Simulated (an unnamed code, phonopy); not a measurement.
## EuO: free energy at 0 K against volume, fitted and tested on a withheld row

System: EuO, 1 Eu and 1 O in the cell, space group Fm-3m. From the study “EuO (Fm-3m): thermal expansion under pressure”.

Method: DFT PBE+U, scalar-relativistic, plane waves, PAW (unnamed code). Settings shared by all rows: Gaussian occupations.

The table, with one value held back:

```csv
volume (Å³/atom),free energy at 0 K (meV/atom)
16.995,4.30
17.251,1.38
17.532,0.62
17.806,2.14
18.085,?
18.369,11.48
```

What free energy at 0 K should the row at volume = 18.085 Å³/atom hold? Fit a suitable law to the other rows.

**Law.** Energy against volume follows the Birch–Murnaghan form, which is a polynomial in the Eulerian strain: second order (which fixes B′ at 4), a parabola in t = (V/17.806)^(−2/3) − 1. In symbols, E = c0 + c1 t + c2 t², with free energy at 0 K in meV/atom.

**Fit.** Least squares on 5 rows gives c0 = 2.1259, c1 = -248.976 and c2 = 10061.2.

```csv
volume (Å³/atom),t,computed,fit,computed − fit
16.995,0.031565,4.30,4.292,0.008
17.251,0.021335,1.38,1.394,-0.014
17.532,0.010392,0.62,0.625,-0.005
17.806,0,2.14,2.126,0.014
18.369,-0.020539,11.48,11.484,-0.004
```

The slope vanishes at t = 0.01237, so the minimum lies at V = 17.806 × (1 + t)^(−3/2) = 17.48 Å³/atom. There B = V d²E/dV² = (4/9)(1 + t)² (d²E/dt²) / V = 84 GPa.

**Prediction.** At volume = 18.085 Å³/atom, t = -0.010311, so the law predicts 5.763 meV/atom. The computed value is 5.78 meV/atom, 0.017 above the prediction. The row lies between fitted rows, so this is an interpolation. The miss is 1.7 times the rms residual of the fit, 0.010.

Wall times in the study that this comes from, which may hold more runs than are used here (unnamed code, PBE+U, spin-polarised, EuO, 2 atoms), all on 8 threads of Arm Neoverse V2, shared host:

| run | k-mesh | cutoff | q-mesh | runs | wall time |
| --- | --- | --- | --- | --- | --- |
| SCF | 6×6×6 | 420 eV | – | 1 | 1.1 s |
| cell relaxation | 12×12×12 | 420 eV | – | 3 | 2.3 to 6.7 s each |
| DFPT phonons and thermal expansion | 12×12×12 | 487.2 eV | 4×4×4 | 1 | 31 min |

[Logs are printed without paths, hosts, clocks, repeated set-up lines and the standing remarks that a program may print on its own settings, such as how far it seeks lower states.]

[Hosts, paths, dates, database ids (printed as entryN), source tags and the programs' standing remarks are cut or masked in the printed files.]

[A step with changed settings may run another functional than the one named; its input shows which.]
